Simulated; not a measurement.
# Phonons of TaC (Fm-3m) against volume, part 2 of 2

Does TaC (Fm-3m) expand much on heating, by its phonons?

DFT PBEsol, scalar-relativistic, plane waves, PAW; PAW set soft_1.

So far, highest frequency on the path or at a solved wavevector (cm⁻¹): step 2 (the dispersion) 697.

The database entry behind the starting cell differs from later determinations by our own check (0.1 to 0.3 % short, probably kX units), so it need not match the best structure at ambient conditions.

## (4) Phonons at the other volume, volume ratio 0.97

The phonons are repeated at this volume on the same k and q meshes.

Input file input.yaml:

```yaml
crystal:
  lattice:
    - [0.0, 2.1973379873, 2.1973379873]
    - [2.1973379873, 0.0, 2.1973379873]
    - [2.1973379873, 2.1973379873, 0.0]
  atoms:
    - { symbol: Ta, position: [0.0, 0.0, 0.0] }
    - { symbol: C, position: [0.5, 0.5, 0.5] }
kpoints:
  mp_grid: { grid: [16, 16, 16] }
hamiltonian:
  xc: pbesol
  pseudopotentials: { kind: paw, paw: { folder: soft_1 }, xc_functional: pbe }
scf:
  occupations: { method: methfessel_paxton, width: 0.2 }
output:
  eigenvalues: true
phonons:
  method: dfpt
  qmesh: [4, 4, 4]
  temperatures: { t_max: 1000, t_step: 50 }
  qpath:
    path:
      - [[0.0, 0.0, 0.0], [0.5, 0.0, 0.5], [0.625, 0.25, 0.625]]
      - [[0.375, 0.375, 0.75], [0.0, 0.0, 0.0], [0.5, 0.5, 0.5], [0.5, 0.25, 0.75], [0.5, 0.0, 0.5]]
    npoints: 10
```

Run with:

```
$ dft run input.yaml --threads 4 --pin off --max-ram 10240MiB --backend cpu --events-out ev --progress --plain --runs-dir out
```

Numbers of over 12 decimals in the logs are rounded to 6 here.

The log of the run:

```text
[...]
Crystal: 2 atoms, lattice volume = 21.219 Å³
Basis set: ecut = 420 eV, 411 PW (Γ), exchange–correlation on 48×48×48 points (8 copies of the dense FFT grid, shifted against one another)
Bands: 13, of which v1, the nominal top of the filled ones, is band 9 counted from 1 (8 counted from 0)
Symmetry: 48 space group operations
k-points: 145 of 4096
[...]
SCF iter   1: F=—  HF=-10056.311248 eV  |F-HF|=—  |Δ(HF+E_count)|=         —  Δρ=1.07e-1  dr2=3.35e0  ethr=3.10e-3  ⟨swp⟩=5.0  Hψ=20324  notcnv=0
[...]
SCF iter   9: F=-10055.440306 eV  HF=-10055.440306 eV  |F-HF|=1.82e-12  |Δ(HF+E_count)|=  1.82e-12  S|Δr|=    0.00e0  Δρ=2.19e-8  dr2=7.93e-14  ethr=1.00e-12  ⟨swp⟩=10.2  Hψ=10946  notcnv=0
SCF 1 converged in 9 iterations: F = -10055.440306 eV  dr2 = 7.93e-14
[...]
NSCF: frozen V_eff on 145 k-points
[...]
SCF converged after 9 iterations
[...]
Free energy (F): -10055.440306 eV
[...]
Internal energy: -10055.443064 eV  (E = F + TS)
E sigma→0 (E₀):  -10055.440996 eV
Entropy (-TS):   0.002758 eV (1.379 meV/atom)
Fermi energy:    20.618297 eV
[...]
--- Band table (eV; the first three rows and the last of 145) ---
  k-point 0: bands = [... 5 lower, 19.2284, 19.2284, 19.2284, 20.1628, 20.1628, 20.1628, 21.3574, 21.3574, ... 4 higher]
  k-point 1: bands = [... 5 lower, 18.6219, 18.9820, 18.9820, 19.7675, 19.7675, 20.5342, 22.2305, 22.2305, ... 4 higher]
  k-point 2: bands = [... 5 lower, 17.5716, 18.0913, 18.0913, 19.9351, 19.9351, 20.9701, 23.6370, 23.6370, ... 4 higher]
  k-point 144: bands = [... 5 lower, 15.1848, 15.5536, 15.5536, 22.3493, 22.3493, 25.0529, 25.9576, 27.5506, ... 4 higher]
[...]
ASR residual: 1.890e-5 → 0.000e0 eV/Å²; symmetrization residual: 3.231e-7 eV/Å²
  ASR residual per site (eV/Å²): 4.21e-6 1.89e-5
  Γ frequencies (cm⁻¹): 0.00 0.00 0.00 598.41 598.41 598.41
--- Phonons (arbitrary-q DFPT): 8 irreducible q on the 4×4×4 mesh ---
[...]
interpolated dispersion: 62 rows × 6 modes
[...]
```

Run time: 4.1 min. Hardware: 4 threads of Intel Xeon Platinum 8375C at 2.90GHz (Ice Lake), shared host; peak memory 3.4 GiB.

Numbers from this step:

```yaml
sum_rule_residual_before_enforcement: 1.89e-5 eV/Å²
highest_frequency_on_the_path_or_at_a_solved_wavevector: 725.5 cm⁻¹
mean_frequency: 402.7 cm⁻¹
debye_temperature_second_moment: 884 K
logarithmic_mean_frequency: 310.9 cm⁻¹
highest_optical_mode_at_the_zone_centre_no_lo_to_term: 598.4 cm⁻¹
lowest_optical_zone_centre_mode: 598.4 cm⁻¹
lowest_mode_on_the_q_mesh_acoustic_modes_at_gamma_apart: 110.8 cm⁻¹
zero_point_energy_per_atom: 74.9 meV
heat_capacity_at_300_k: 17.74 J/(mol atoms K)
vibrational_entropy_at_300_k: 19.38 J/(mol atoms K)
edges_of_the_widest_gap_between_branches_on_path_and_mesh: 187.1, 598.4 cm⁻¹
```

Frequencies (cm⁻¹) solved at each irreducible wavevector; negative means imaginary. Frequencies by wavevector, by row:

```tsv
q in reciprocal lattice units	star	mode 1	mode 2	mode 3	mode 4	mode 5	mode 6
0 0 0	1	0	0	0	598.4	598.4	598.4
0 0 0.25	8	115.9	115.9	176	632.5	632.5	679.8
0 0 -0.5	4	110.8	110.8	165.3	666.8	666.8	725.5
0 0.25 0.25	6	120.6	120.6	166.3	610.4	610.4	697
0 0.25 -0.5	24	147.3	156	183.2	651.3	654.4	673.6
0 0.25 -0.25	12	118.2	153.2	163.3	613.5	662.1	704.9
0 -0.5 -0.5	3	159.6	159.6	187.1	632.3	632.3	666.5
0.25 -0.5 -0.25	6	152.2	174.6	174.6	636.3	636.3	669.8
```

The highest optical mode at the zone centre (no LO-TO term) is 598.4 cm⁻¹, +33.5 cm⁻¹ against the base run.

## (5) Relaxing at another volume, volume ratio 1.03

The volume is scaled by 1.03 and held; symmetry leaves nothing to relax, so this is a single point. The modes can then be followed against volume.

input.yaml, the sections that differ from step 4:

```yaml
crystal:
  lattice:
    - [0.0, 2.2417406168, 2.2417406168]
    - [2.2417406168, 0.0, 2.2417406168]
    - [2.2417406168, 2.2417406168, 0.0]
  atoms:
    - { symbol: Ta, position: [0.0, 0.0, 0.0] }
    - { symbol: C, position: [0.5, 0.5, 0.5] }
output:
  forces: true
  stress: true
  eigenvalues: true
# kpoints, hamiltonian, scf: as in step 4
# phonons: removed
```

The log of the run:

```text
[...]
Crystal: 2 atoms, lattice volume = 22.531 Å³
Basis set: ecut = 420 eV, 459 PW (Γ), exchange–correlation on 48×48×48 points (8 copies of the dense FFT grid, shifted against one another)
Bands: 13, of which v1, the nominal top of the filled ones, is band 9 counted from 1 (8 counted from 0)
Symmetry: 48 space group operations
[...]
k-points: 145 of 4096
[...]
--- Band table (eV; the first three rows and the last of 145) ---
  k-point 0: bands = [... 5 lower, 18.0366, 18.0366, 18.0366, 18.8959, 18.8959, 18.8959, 19.9841, 19.9841]
  k-point 1: bands = [... 5 lower, 17.4501, 17.7907, 17.7907, 18.5282, 18.5282, 19.2449, 20.8123, 20.8123]
  k-point 2: bands = [... 5 lower, 16.4324, 16.9404, 16.9404, 18.6904, 18.6904, 19.6446, 22.1329, 22.1329]
  k-point 144: bands = [... 5 lower, 14.1400, 14.4164, 14.4164, 20.9330, 20.9330, 23.3594, 24.1549, 25.5707]
[key lines of the parts left out:]
SCF converged after 7 iterations
Free energy (F): -10055.442513 eV
Fermi energy:    19.326989 eV
P = ⅓ Tr σ = -9.5863 GPa (-95.863 kbar)
```

The job ended after 1.1 s (4 threads; peak memory 0.57 GiB).

This step gave:

```
pressure        : -9.586 GPa
volume per atom : 11.27 Å³
```

The run ends at a pressure of -9.59 GPa.

## (6) Phonons at the other volume, volume ratio 1.03

The phonons are repeated at this volume on the same k and q meshes.

Changes to input.yaml since step 5:

```diff
@@ -16,4 +16,11 @@
 output:
-  forces: true
-  stress: true
   eigenvalues: true
+phonons:
+  method: dfpt
+  qmesh: [4, 4, 4]
+  temperatures: { t_max: 1000, t_step: 50 }
+  qpath:
+    path:
+      - [[0.0, 0.0, 0.0], [0.5, 0.0, 0.5], [0.625, 0.25, 0.625]]
+      - [[0.375, 0.375, 0.75], [0.0, 0.0, 0.0], [0.5, 0.5, 0.5], [0.5, 0.25, 0.75], [0.5, 0.0, 0.5]]
+    npoints: 10
```

The log of the run:

```text
[...]
Crystal: 2 atoms, lattice volume = 22.531 Å³
Basis set: ecut = 420 eV, 459 PW (Γ), exchange–correlation on 48×48×48 points (8 copies of the dense FFT grid, shifted against one another)
Bands: 13, of which v1, the nominal top of the filled ones, is band 9 counted from 1 (8 counted from 0)
Symmetry: 48 space group operations
k-points: 145 of 4096
[...]
k-point 144: bands = [... 5 lower, 14.1401, 14.4164, 14.4164, 20.9331, 20.9331, 23.3594, 24.1550, 25.5708, ... 4 higher]
[...]
ASR residual: 1.731e-4 → 0.000e0 eV/Å²; symmetrization residual: 3.650e-7 eV/Å²
  ASR residual per site (eV/Å²): 1.07e-4 1.73e-4
  Γ frequencies (cm⁻¹): 0.00 0.00 0.00 532.50 532.50 532.50
--- Phonons (arbitrary-q DFPT): 8 irreducible q on the 4×4×4 mesh ---
[...]
interpolated dispersion: 62 rows × 6 modes
[...]
[key lines of the parts left out:]
SCF converged after 8 iterations
Free energy (F): -10055.442513 eV
Fermi energy:    19.327052 eV
```

Elapsed: 4.1 min, on 4 threads; peak memory 3.5 GiB; 15 min of CPU time.

This step gave:

* sum-rule residual before enforcement: 1.73e-4 eV/Å²
* highest frequency on the path or at a solved wavevector: 668.7 cm⁻¹
* mean frequency: 364.6 cm⁻¹
* Debye temperature (second moment): 804 K
* logarithmic mean frequency: 278.7 cm⁻¹
* highest optical mode at the zone centre (no LO-TO term): 532.5 cm⁻¹
* lowest optical zone-centre mode: 532.5 cm⁻¹
* lowest mode on the q mesh (acoustic modes at Γ apart): 86.59 cm⁻¹
* zero-point energy per atom: 67.8 meV
* heat capacity at 300 K: 18.62 J/(mol atoms K)
* vibrational entropy at 300 K: 21.46 J/(mol atoms K)
* edges of the widest gap between branches, on path and mesh: 168, 532.5 cm⁻¹

Frequencies (cm⁻¹) solved at each irreducible wavevector; negative means imaginary. Frequencies by wavevector, by row:

```tsv
q in reciprocal lattice units	star	mode 1	mode 2	mode 3	mode 4	mode 5	mode 6
0 0 0	1	0	0	0	532.5	532.5	532.5
0 0 0.25	8	101.4	101.4	160.1	571.3	571.3	620.4
0 0 -0.5	4	86.6	86.6	141.1	608.2	608.2	668.6
0 0.25 0.25	6	115	115	143.4	546.8	546.8	638.9
0 0.25 -0.5	24	130.5	136.7	165	592.9	595.6	617.1
0 0.25 -0.25	12	93.7	139.2	143.6	551.8	603.3	647.5
0 -0.5 -0.5	3	148	148	168	570.6	570.6	607
0.25 -0.5 -0.25	6	130.2	159.9	159.9	576.3	576.3	613.9
```

The highest optical mode at the zone centre (no LO-TO term) is 532.5 cm⁻¹, -32.4 cm⁻¹ against the base run.

## (7) Grüneisen parameters

The Grüneisen parameter of a mode is minus the logarithmic change of its frequency with volume, −d ln ω / d ln V; weighted by heat capacity it gives the expansion.

This step gave:

```yaml
bulk_modulus: 346.3 GPa
```

Phonon branches along the path, in cm⁻¹:

```tsv
point	branch 1	branch 2	branch 3	branch 4	branch 5	branch 6
Γ	0	0	0	565	565	565
halfway	118	118	155	578	578	668
X	154	154	178	601	601	636
halfway	152	163	175	609	611	626
U	142	169	169	606	625	636
jump to K	142	169	169	606	625	636
halfway	107	130	158	579	618	668
Γ	0	0	0	565	565	565
halfway	108	108	168	601	601	650
L	99	99	153	637	637	697
halfway	123	139	168	620	626	664
W	141	167	167	606	606	641
halfway	152	165	173	607	620	622
X	154	154	178	601	601	636
```

The same for volume x 0.97:

```tsv
point	branch 1	branch 2	branch 3	branch 4	branch 5	branch 6
Γ	0	0	0	598	598	598
X	160	160	187	632	632	666
U	150	177	178	636	655	665
K	150	177	178	636	655	665
Γ	0	0	0	598	598	598
L	111	111	165	667	667	726
W	152	175	175	636	636	670
X	160	160	187	632	632	666
```

The same for volume x 1.03:

```tsv
point	branch 1	branch 2	branch 3	branch 4	branch 5	branch 6
Γ	0	0	0	532	532	532
X	148	148	168	571	571	607
U	133	160	161	577	596	607
K	133	160	161	577	596	607
Γ	0	0	0	532	532	532
L	87	87	141	608	608	669
W	130	160	160	576	576	614
X	148	148	168	571	571	607
```

The first set of phonon branches as a text plot (rows in cm⁻¹):

```
    710 |                                        *
    680 |      **           *****            **** ****
    650 |    **  *****    ***    *          *   ***** ******    *
    620 |   *         ****** *******      ** ***   *************
    589 | **   ********    **********    ****                  **
    559 |******                   ********
    529 |
    499 |
    469 |
    438 |
    408 |
    378 |
    348 |
    317 |
    287 |
    257 |
    227 |
    196 |
    166 |      **************  ***         **********************
    136 |   *** **      **** **** **      *          *********
    106 |  * ***            *********      ***********
     76 |   *                     ***    **
     45 | **                         *  **
     15 |**                           ***
         Γ           X  U|K            Γ         L        W     X
```

Mode Grueneisen parameter -dln(w)/dln(V), modes matched by rank; at Γ the acoustic branches take the value of a neighbouring point of the path. Mode grüneisen parameters along the path, in :

```tsv
point	branch 1	branch 2	branch 3	branch 4	branch 5	branch 6
Γ	0.40	0.40	1.86	1.94	1.94	1.94
halfway	0.79	0.79	2.47	1.83	1.83	1.45
X	1.26	1.26	1.79	1.71	1.71	1.56
halfway	1.48	1.41	1.72	1.65	1.64	1.57
U	2.06	1.69	1.67	1.62	1.55	1.52
jump to K	2.06	1.69	1.67	1.62	1.55	1.52
halfway	3.35	0.80	2.23	1.82	1.62	1.45
Γ	0.37	2.04	1.41	1.94	1.94	1.94
halfway	2.23	2.23	1.58	1.70	1.70	1.52
L	4.11	4.11	2.64	1.53	1.53	1.36
halfway	2.93	2.23	1.96	1.58	1.54	1.42
W	2.60	1.47	1.47	1.65	1.65	1.45
halfway	1.88	1.30	1.68	1.67	1.59	1.56
X	1.26	1.26	1.79	1.71	1.71	1.56
```

The mode Grüneisen parameters as a text plot (rows in , shown from 0.4 to 3.9 only):

```
   3.84 |                    ***                *
   3.69 |                                          *
   3.55 |                                      *   *
   3.40 |                       *                   *
   3.25 |                   *
   3.11 |                                           **
   2.96 |                                     *       *
   2.81 |                        *                     *
   2.67 |                  *                     *      ***
   2.52 |      *               *             *  * ** *     *
   2.38 |    ** *
   2.23 |   *    *              *   *       *  *    * *     *
   2.08 |  *              * *     ** ***      *      *       *
   1.94 |******   **     *   **  ********* *          **
   1.79 |***   *********   * ********    *** *         **      **
   1.64 |   *       *********   ****    ** ****       ***********
   1.50 |    *********************  *      *** ******************
   1.35 |             **     ***     ***  *   *********     ** **
   1.20 |         ****                  **                    ***
   1.06 |        *
   0.91 |       *              *  **
   0.77 |      *                *
   0.62 |    **                  *
   0.47 |****                       *
         Γ           X  U|K            Γ         L        W     X
```

(dS/dlnV)/C_V. The thermodynamic Grueneisen parameter by temperature:

```tsv
temperature (K)	thermodynamic Grueneisen parameter
50	2.16
100	2.08
150	2.03
200	1.98
250	1.93
300	1.90
350	1.88
400	1.87
450	1.86
500	1.85
550	1.85
600	1.84
650	1.84
700	1.84
750	1.84
800	1.83
850	1.83
900	1.83
950	1.83
1000	1.83
```

Gamma C_V/(B V) at the static volume. The volume expansion by temperature:

```tsv
temperature (K)	volume expansion (1e-6/K)
50	3.62
100	8.25
150	10.5
200	12.4
250	13.9
300	15.2
350	16.1
400	16.8
450	17.4
500	17.8
550	18.1
600	18.4
650	18.6
700	18.8
750	18.9
800	19.0
850	19.1
900	19.2
950	19.3
1000	19.3
```

## (8) What came out

```yaml
bulk_modulus: 346 GPa
thermodynamic_grueneisen_parameter_at_300_k: 1.903
volume_expansion_at_300_k_estimated: 15.17 × 10⁻⁶ K⁻¹
```

By this estimate the volume grows by 15.2 × 10⁻⁶ per kelvin at 300 K. The highest optical mode at Γ goes from 598 to 532 cm⁻¹ as the cell grows, a Grüneisen parameter of 1.94. Mode parameters on the path run from 0.37 to 4.1, with a median of 1.6. Branches are matched by rank, so values near crossings are rough. The expansion is the Grüneisen estimate at the static volume, with the static bulk modulus. With no gap, or one that is small against the smearing, the frequencies hang on the k mesh and the smearing, most of all near Kohn anomalies. The phonon runs are without spin polarisation, although the cell has an odd electron count. Spin-orbit coupling is left out, which can matter for the heavy elements here. The PAW files were made for PBE and serve the other functionals too.

[Logs are printed without paths, hosts, clocks, repeated set-up lines and the standing remarks that a program may print on its own settings, such as how far it seeks lower states.]

[Hosts, paths, dates, database ids (printed as entryN), source tags and the programs' standing remarks are cut or masked in the printed files.]
